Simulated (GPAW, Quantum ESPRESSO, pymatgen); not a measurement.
# GeS: is the PBE cell converged?

The experiment: a structure determination of GeS (Zeitschrift fuer Kristallographie, Kristallgeometrie, Kristallphysik, Kristallchemie (145,1977-148,1979) 148 295 1978; from the Crystallography Open Database) gives coordinates of symmetry Pnma and, in the standard setting, a = 10.4810 Å, b = 3.6460 Å, c = 4.2990 Å; the temperature isn't stated. Of 2 other database entries left by a screen for date, conditions and known doubts (one for each paper, copies merged, outliers from papers on other subjects dropped), 1 agrees within 0.3 % on the edges; their volumes differ by -0.3 to -0.3 %. An edge of 10.494 Å at 300 K is reported in arxiv:2405.14817. The paper may order the axes otherwise. The calculations give a static lattice, without the thermal and zero-point expansion that the measured cell holds, so a cell somewhat smaller than measured can be the better one. Before PBE is judged against this, how far do numerical settings and the program move its result?

Program: Quantum ESPRESSO 7.5. Level of theory: plane-wave DFT, scalar-relativistic, without spin-orbit coupling; levels PBE, program as each step says. Results are calculated unless marked as measured.

**1. The starting structure**

It takes space group Pnma (No. 62, orthorhombic). Conventional cell: a = 10.481 Å, b = 3.646 Å, c = 4.299 Å, α = 90.00°, β = 90.00°, γ = 90.00°. Ge has 3 S at 2.44 to 2.45 Å nearest. Nearest to S lie 3 Ge at 2.44 to 2.45 Å. Farther neighbours and most contacts between anions are not listed.

Coordinates:

```cif
data_structure
_symmetry_space_group_name_H-M 'Pnma'
_symmetry_Int_Tables_number 62
_cell_length_a 10.4810
_cell_length_b 3.6460
_cell_length_c 4.2990
_cell_angle_alpha 90.000
_cell_angle_beta 90.000
_cell_angle_gamma 90.000
_cell_volume 164.28
loop_
_atom_site_label
_atom_site_type_symbol
_atom_site_symmetry_multiplicity
_atom_site_Wyckoff_symbol
_atom_site_fract_x
_atom_site_fract_y
_atom_site_fract_z
_atom_site_occupancy
Ge1 Ge 4 c 0.12210 0.25000 0.12770 1
S1 S 4 c 0.84950 0.25000 0.50230 1
```

**2. PBE, the base run (Quantum ESPRESSO, GBRV 1.5 ultrasoft)**

The work starts with PBE at the base settings of this series. The cutoff is 544 eV.

The input, pw.in:

```
&control
  calculation = 'vc-relax'
  pseudo_dir = './'
  outdir = './tmp'
  disk_io = 'none'
  tstress = .true.
  tprnfor = .true.
  forc_conv_thr = 3.89e-04
  etot_conv_thr = 1.0e-4
  nstep = 60
/
&system
  ibrav = 0
  nat = 8
  ntyp = 2
  ecutwfc = 40
  ecutrho = 240
  occupations = 'smearing'
  smearing = 'fd'
  degauss = 0.00367
/
&electrons
  conv_thr = 4.0e-08
  mixing_beta = 0.4
  electron_maxstep = 120
/
&ions
/
&cell
  press_conv_thr = 0.15
/
ATOMIC_SPECIES
  Ge 72.630 ge_pbe_v1.4.uspp.F.UPF
  S 32.060 s_pbe_v1.4.uspp.F.UPF
CELL_PARAMETERS angstrom
  10.48100000 0.00000000 0.00000000
  0.00000000 3.64600000 0.00000000
  0.00000000 0.00000000 4.29900000
ATOMIC_POSITIONS crystal
  Ge 0.12210000 0.25000000 0.12770000
  Ge 0.37790000 0.75000000 0.62770000
  Ge 0.62210000 0.25000000 0.37230000
  Ge 0.87790000 0.75000000 0.87230000
  S 0.84950000 0.25000000 0.50230000
  S 0.65050000 0.75000000 0.00230000
  S 0.34950000 0.25000000 0.99770000
  S 0.15050000 0.75000000 0.49770000
K_POINTS automatic
  3 7 6 0 0 0
```

Command:

```
$ OMP_NUM_THREADS=1 mpirun -n 4 pw.x -nk 4 -in pw.in > pw.x.log
```

The log of the run:

```text
Program PWSCF v.7.5 starts

     This program is part of the open-source Quantum ESPRESSO suite
     for quantum simulation of materials; please cite
         "P. Giannozzi et al., J. Phys.:Condens. Matter 21 395502 (2009);
         "P. Giannozzi et al., J. Phys.:Condens. Matter 29 465901 (2017);
         "P. Giannozzi et al., J. Chem. Phys. 152 154105 (2020);
          URL
     in publications or presentations arising from this work. More details at

     Parallel version (MPI & OpenMP), running on       4 processor cores
     Number of MPI processes:                 4
     Threads/MPI process:                     1

     MPI processes distributed on     1 nodes
     215394 MiB available memory on the printing compute node when the environment starts

     Current dimensions of program PWSCF are:
     Max number of different atomic species (ntypx) = 10
     Max number of k-points (npk) =  40000
     Max angular momentum in pseudopotentials (lmaxx) =  4
     Message from routine setup:
     using ibrav=0 with symmetry is DISCOURAGED, use correct ibrav instead

     K-points division:     npool     =       4
     Subspace diagonalization in iterative solution of the eigenvalue problem:
     a serial algorithm will be used

     G-vector sticks info
     --------------------
     sticks:   dense  smooth     PW     G-vecs:    dense   smooth      PW
     Sum        2593    1725    517                69533    37905    6129

     Using Slab Decomposition

     bravais-lattice index     =            0
     lattice parameter (alat)  =      19.8062  a.u.
     unit-cell volume          =    1108.6218 (a.u.)^3
     number of atoms/cell      =            8
     number of atomic types    =            2
     number of electrons       =        80.00
     number of Kohn-Sham states=           48
     kinetic-energy cutoff     =      40.0000  Ry
     charge density cutoff     =     240.0000  Ry
     scf convergence threshold =      4.0E-08
     mixing beta               =       0.4000
     number of iterations used =            8  plain     mixing
     energy convergence thresh.=      1.0E-04
     force convergence thresh. =      3.9E-04
     press convergence thresh. =      1.5E-01
     Exchange-correlation=  SLA  PW   PBX  PBC
                           (   1   4   3   4   0   0   0)
     nstep                     =           60

     celldm(1)=  19.806220  celldm(2)=   0.000000  celldm(3)=   0.000000
     celldm(4)=   0.000000  celldm(5)=   0.000000  celldm(6)=   0.000000

     crystal axes: (cart. coord. in units of alat)
               a(1) = (   1.000000   0.000000   0.000000 )
               a(2) = (   0.000000   0.347868   0.000000 )
               a(3) = (   0.000000   0.000000   0.410171 )

     reciprocal axes: (cart. coord. in units 2 pi/alat)
               b(1) = (  1.000000  0.000000  0.000000 )
               b(2) = (  0.000000  2.874657  0.000000 )
               b(3) = (  0.000000  0.000000  2.438009 )

     PseudoPot. # 1 for Ge read from file:
     ./ge_pbe_v1.4.uspp.F.UPF
     Pseudo is Ultrasoft + core correction, Zval = 14.0
     Generated by new atomic code, or converted to UPF format
     Using radial grid of  873 points,  6 beta functions with:
                l(1) =   0
                l(2) =   0
                l(3) =   1
                l(4) =   1
                l(5) =   2
                l(6) =   2
     Q(r) pseudized with  8 coefficients,  rinner =    1.400   1.400   1.400
                                                       1.400   1.400

     PseudoPot. # 2 for S  read from file:
     ./s_pbe_v1.4.uspp.F.UPF
     Pseudo is Ultrasoft + core correction, Zval =  6.0
     Generated by new atomic code, or converted to UPF format
     Using radial grid of  907 points,  6 beta functions with:
                l(1) =   0
                l(2) =   0
                l(3) =   1
                l(4) =   1
[...]
Q(r) pseudized with  8 coefficients,  rinner =    1.300   1.300   1.300
                                                       1.300   1.300

     atomic species   valence    mass     pseudopotential
     Ge               14.00    72.63000     Ge( 1.00)
     S                 6.00    32.06000     S ( 1.00)

      8 Sym. Ops., with inversion, found ( 6 have fractional translation)

   Cartesian axes

     site n.     atom                  positions (alat units)
         1        Ge     tau(   1) = (   0.1221000   0.0869669   0.0523788  )
         2        Ge     tau(   2) = (   0.3779000   0.2609007   0.2574642  )
         3        Ge     tau(   3) = (   0.6221000   0.0869669   0.1527066  )
         4        Ge     tau(   4) = (   0.8779000   0.2609007   0.3577920  )
         5        S      tau(   5) = (   0.8495000   0.0869669   0.2060288  )
         6        S      tau(   6) = (   0.6505000   0.2609007   0.0009434  )
         7        S      tau(   7) = (   0.3495000   0.0869669   0.4092274  )
         8        S      tau(   8) = (   0.1505000   0.2609007   0.2041420  )

     number of k points=    32  Fermi-Dirac smearing, width (Ry)=  0.0037
     [... k-point list left out ...]

     Dense  grid:    69533 G-vectors     FFT dimensions: ( 100,  36,  48)

     Smooth grid:    37905 G-vectors     FFT dimensions: (  80,  30,  36)

[...]
a(3) = (   0.000000   0.000000   0.422796 )

     reciprocal axes: (cart. coord. in units 2 pi/alat)
               b(1) = (  0.972988  0.000000  0.000000 )
               b(2) = (  0.000000  2.853466  0.000000 )
               b(3) = (  0.000000  0.000000  2.365207 )

     PseudoPot. # 1 for Ge read from file:
     ./ge_pbe_v1.4.uspp.F.UPF
     Pseudo is Ultrasoft + core correction, Zval = 14.0
     Generated by new atomic code, or converted to UPF format
     Using radial grid of  873 points,  6 beta functions with:
[...]
Q(r) pseudized with  8 coefficients,  rinner =    1.400   1.400   1.400
                                                       1.400   1.400

     PseudoPot. # 2 for S  read from file:
     ./s_pbe_v1.4.uspp.F.UPF
     Pseudo is Ultrasoft + core correction, Zval =  6.0
     Generated by new atomic code, or converted to UPF format
     Using radial grid of  907 points,  6 beta functions with:
[...]
l(2) =   0
                l(3) =   1
                l(4) =   1
                l(5) =   2
                l(6) =   2
     Q(r) pseudized with  8 coefficients,  rinner =    1.300   1.300   1.300
                                                       1.300   1.300

     atomic species   valence    mass     pseudopotential
     Ge               14.00    72.63000     Ge( 1.00)
     S                 6.00    32.06000     S ( 1.00)

      8 Sym. Ops., with inversion, found ( 6 have fractional translation)

   Cartesian axes

     site n.     atom                  positions (alat units)
         1        Ge     tau(   1) = (   0.1294171   0.0876127   0.0556529  )
         2        Ge     tau(   2) = (   0.3844640   0.2628382   0.2670509  )
         3        Ge     tau(   3) = (   0.6432981   0.0876127   0.1557450  )
         4        Ge     tau(   4) = (   0.8983450   0.2628382   0.3671430  )
         5        S      tau(   5) = (   0.8708632   0.0876127   0.2131719  )
         6        S      tau(   6) = (   0.6707799   0.2628382   0.0017740  )
         7        S      tau(   7) = (   0.3569822   0.0876127   0.4210219  )
         8        S      tau(   8) = (   0.1568989   0.2628382   0.2096240  )

     number of k points=    32  Fermi-Dirac smearing, width (Ry)=  0.0037
     [... k-point list left out ...]

     Dense  grid:    74283 G-vectors     FFT dimensions: ( 108,  36,  48)

     Smooth grid:    40375 G-vectors     FFT dimensions: (  90,  30,  36)

     Estimated max dynamical RAM per process >     153.56 MB

     Estimated total dynamical RAM >     559.81 MB

     Check: negative core charge=   -0.000001

     Initial potential from superposition of free atoms

     starting charge      79.9964, renormalised to      80.0000
     Starting wfcs are   52 randomized atomic wfcs

[...]
per-process dynamical memory:    95.4 Mb

     Self-consistent Calculation

[...]
c_bands:  1 eigenvalues not converged
[...]
total energy              =    -951.15065980 Ry
[...]
iteration #  7     ecut=    40.00 Ry     beta= 0.40
     Davidson diagonalization with overlap
     ethr =  2.68E-09,  avg # of iterations =  3.8

     total cpu time spent up to now is      492.7 secs

     total energy              =    -951.15066066 Ry
     estimated scf accuracy    <       0.00000034 Ry

     iteration #  8     ecut=    40.00 Ry     beta= 0.40
     Davidson diagonalization with overlap
     ethr =  4.30E-10,  avg # of iterations =  3.5

     total cpu time spent up to now is      496.8 secs

     total energy              =    -951.15066078 Ry
     estimated scf accuracy    <       0.00000007 Ry

     iteration #  9     ecut=    40.00 Ry     beta= 0.40
     Davidson diagonalization with overlap
     ethr =  8.94E-11,  avg # of iterations =  3.5

     total cpu time spent up to now is      500.8 secs

     total energy              =    -951.15066080 Ry
     estimated scf accuracy    <          8.0E-09 Ry

     iteration # 10     ecut=    40.00 Ry     beta= 0.40
     Davidson diagonalization with overlap
     ethr =  9.97E-12,  avg # of iterations =  3.8

     total cpu time spent up to now is      505.2 secs

     total energy              =    -951.15066081 Ry
     estimated scf accuracy    <          1.9E-09 Ry

     iteration # 11     ecut=    40.00 Ry     beta= 0.40
     Davidson diagonalization with overlap
     ethr =  2.44E-12,  avg # of iterations =  2.1

     total cpu time spent up to now is      508.9 secs

     End of self-consistent calculation
     [... eigenvalues left out ...]
     the Fermi energy is     7.2817 ev

!    total energy              =    -951.15066081 Ry
     estimated scf accuracy    <          1.3E-10 Ry
     smearing contrib. (-TS)   =      -0.00000002 Ry
     internal energy E=F+TS    =    -951.15066079 Ry

     The total energy is F=E-TS. E is the sum of the following terms:
     one-electron contribution =    -569.64427990 Ry
     hartree contribution      =     346.58527929 Ry
     xc contribution           =    -266.60954703 Ry
     ewald contribution        =    -461.48211316 Ry

     convergence has been achieved in  11 iterations

     Forces acting on atoms (cartesian axes, Ry/au):

[...]
atom    4 type  1   force =     0.00006554   -0.00000000   -0.00013059
     atom    5 type  2   force =     0.00000952    0.00000000    0.00000558
     atom    6 type  2   force =    -0.00000952    0.00000000    0.00000558
     atom    7 type  2   force =     0.00000952    0.00000000   -0.00000558
     atom    8 type  2   force =    -0.00000952    0.00000000   -0.00000558

     Total force =     0.000293     Total SCF correction =     0.000021

     Computing stress (Cartesian axis) and pressure

          total   stress  (Ry/bohr**3)                   (kbar)     P=        0.33
   0.00000234   0.00000000   0.00000000            0.34        0.00        0.00
   0.00000000   0.00000061   0.00000000            0.00        0.09        0.00
   0.00000000   0.00000000   0.00000375            0.00        0.00        0.55

     Message from routine punch:
     Nothing written, as per user request (disk_io='none')

     [... timings left out ...]
=------------------------------------------------------------------------------=
   JOB DONE.
=------------------------------------------------------------------------------=
```

The job ended after 8.5 min (4 MPI ranks of Arm Neoverse V2, shared host; peak memory 0.72 GiB; 34 min of CPU time).

The steps of the relaxation:

| step | energy less that of the first step (eV) | largest force (eV/Å) | volume (Å³) |
| --- | --- | --- | --- |
| 1 | 0.0000 | 0.1558 | 164.28 |
| 2 | -0.0266 | 0.0396 | 166.32 |
| 3 | -0.0404 | 0.0742 | 168.55 |
| 4 | -0.0442 | 0.1155 | 169.98 |
| 5 | -0.0468 | 0.1193 | 170.98 |
| 6 | -0.0498 | 0.1008 | 172.01 |
| 7 | -0.0535 | 0.0493 | 173.35 |
| 8 | -0.0550 | 0.0205 | 173.91 |
| 9 | -0.0559 | 0.0280 | 174.04 |
| 10 | -0.0567 | 0.0342 | 174.12 |
| 11 | -0.0578 | 0.0360 | 174.28 |
| 12 | -0.0590 | 0.0277 | 174.66 |
| 13 | -0.0594 | 0.0122 | 175.11 |
| 14 | -0.0595 | 0.0056 | 175.27 |
| 15 | -0.0595 | 0.0038 | 175.33 |
| 16 | -0.0606 | 0.0038 | 175.33 |

| conventional cell, symmetrised | before | after | change |
| --- | --- | --- | --- |
| a (Å) | 10.481 | 10.772 | +2.8 % |
| b (Å) | 3.646 | 3.673 | +0.7 % |
| c (Å) | 4.299 | 4.431 | +3.1 % |
| volume (Å³/atom) | 20.54 | 21.92 | +6.7 % |

The atoms that moved most (Å, as changes of fractional coordinates times the final cell):

| atom | dx | dy | dz | length |
| --- | --- | --- | --- | --- |
| Ge2 | -0.041 | 0.000 | 0.017 | 0.045 |
| Ge1 | 0.041 | 0.000 | 0.017 | 0.045 |
| Ge4 | -0.041 | 0.000 | -0.017 | 0.045 |
| Ge3 | 0.041 | 0.000 | -0.017 | 0.045 |
| S5 | -0.023 | 0.000 | 0.008 | 0.025 |
| S6 | 0.023 | 0.000 | 0.008 | 0.025 |
| S8 | 0.023 | 0.000 | -0.008 | 0.025 |
| S7 | -0.023 | 0.000 | -0.008 | 0.025 |

Final coordinates:

```xyz
8
Lattice="10.7720 0.0000 0.0000 0.0000 3.6731 0.0000 0.0000 0.0000 4.4313" Properties=species:S:1:pos:R:3 pbc="T T T"
Ge    1.3564    0.9183    0.5833
Ge    4.0296    2.7548    2.7990
Ge    6.7424    0.9183    1.6324
Ge    9.4156    2.7548    3.8480
S     9.1275    0.9183    2.2343
S     7.0304    2.7548    0.0186
S     3.7415    0.9183    4.4127
S     1.6445    2.7548    2.1971
```

Quantum ESPRESSO ends a cell relaxation with one calculation on a basis chosen anew, whose energy isn't comparable with those of the walk. The program keeps the symmetry of the start, so no distortion to lower symmetry was tested.

Conventional cell: a = 10.7720 Å (+2.78 %), b = 3.6731 Å (+0.74 %), c = 4.4313 Å (+3.08 %); volume 21.916 Å³ an atom.

PBE: volume error +6.7 %.

(Part 1 of 2 ends here.)

[Logs are printed without paths, hosts, clocks, repeated set-up lines and the standing remarks that a program may print on its own settings, such as how far it seeks lower states.]

[Hosts, paths, dates, database ids (printed as entryN), source tags and the programs' standing remarks are cut or masked in the printed files.]

[Quantum ESPRESSO's closing line is left out.]
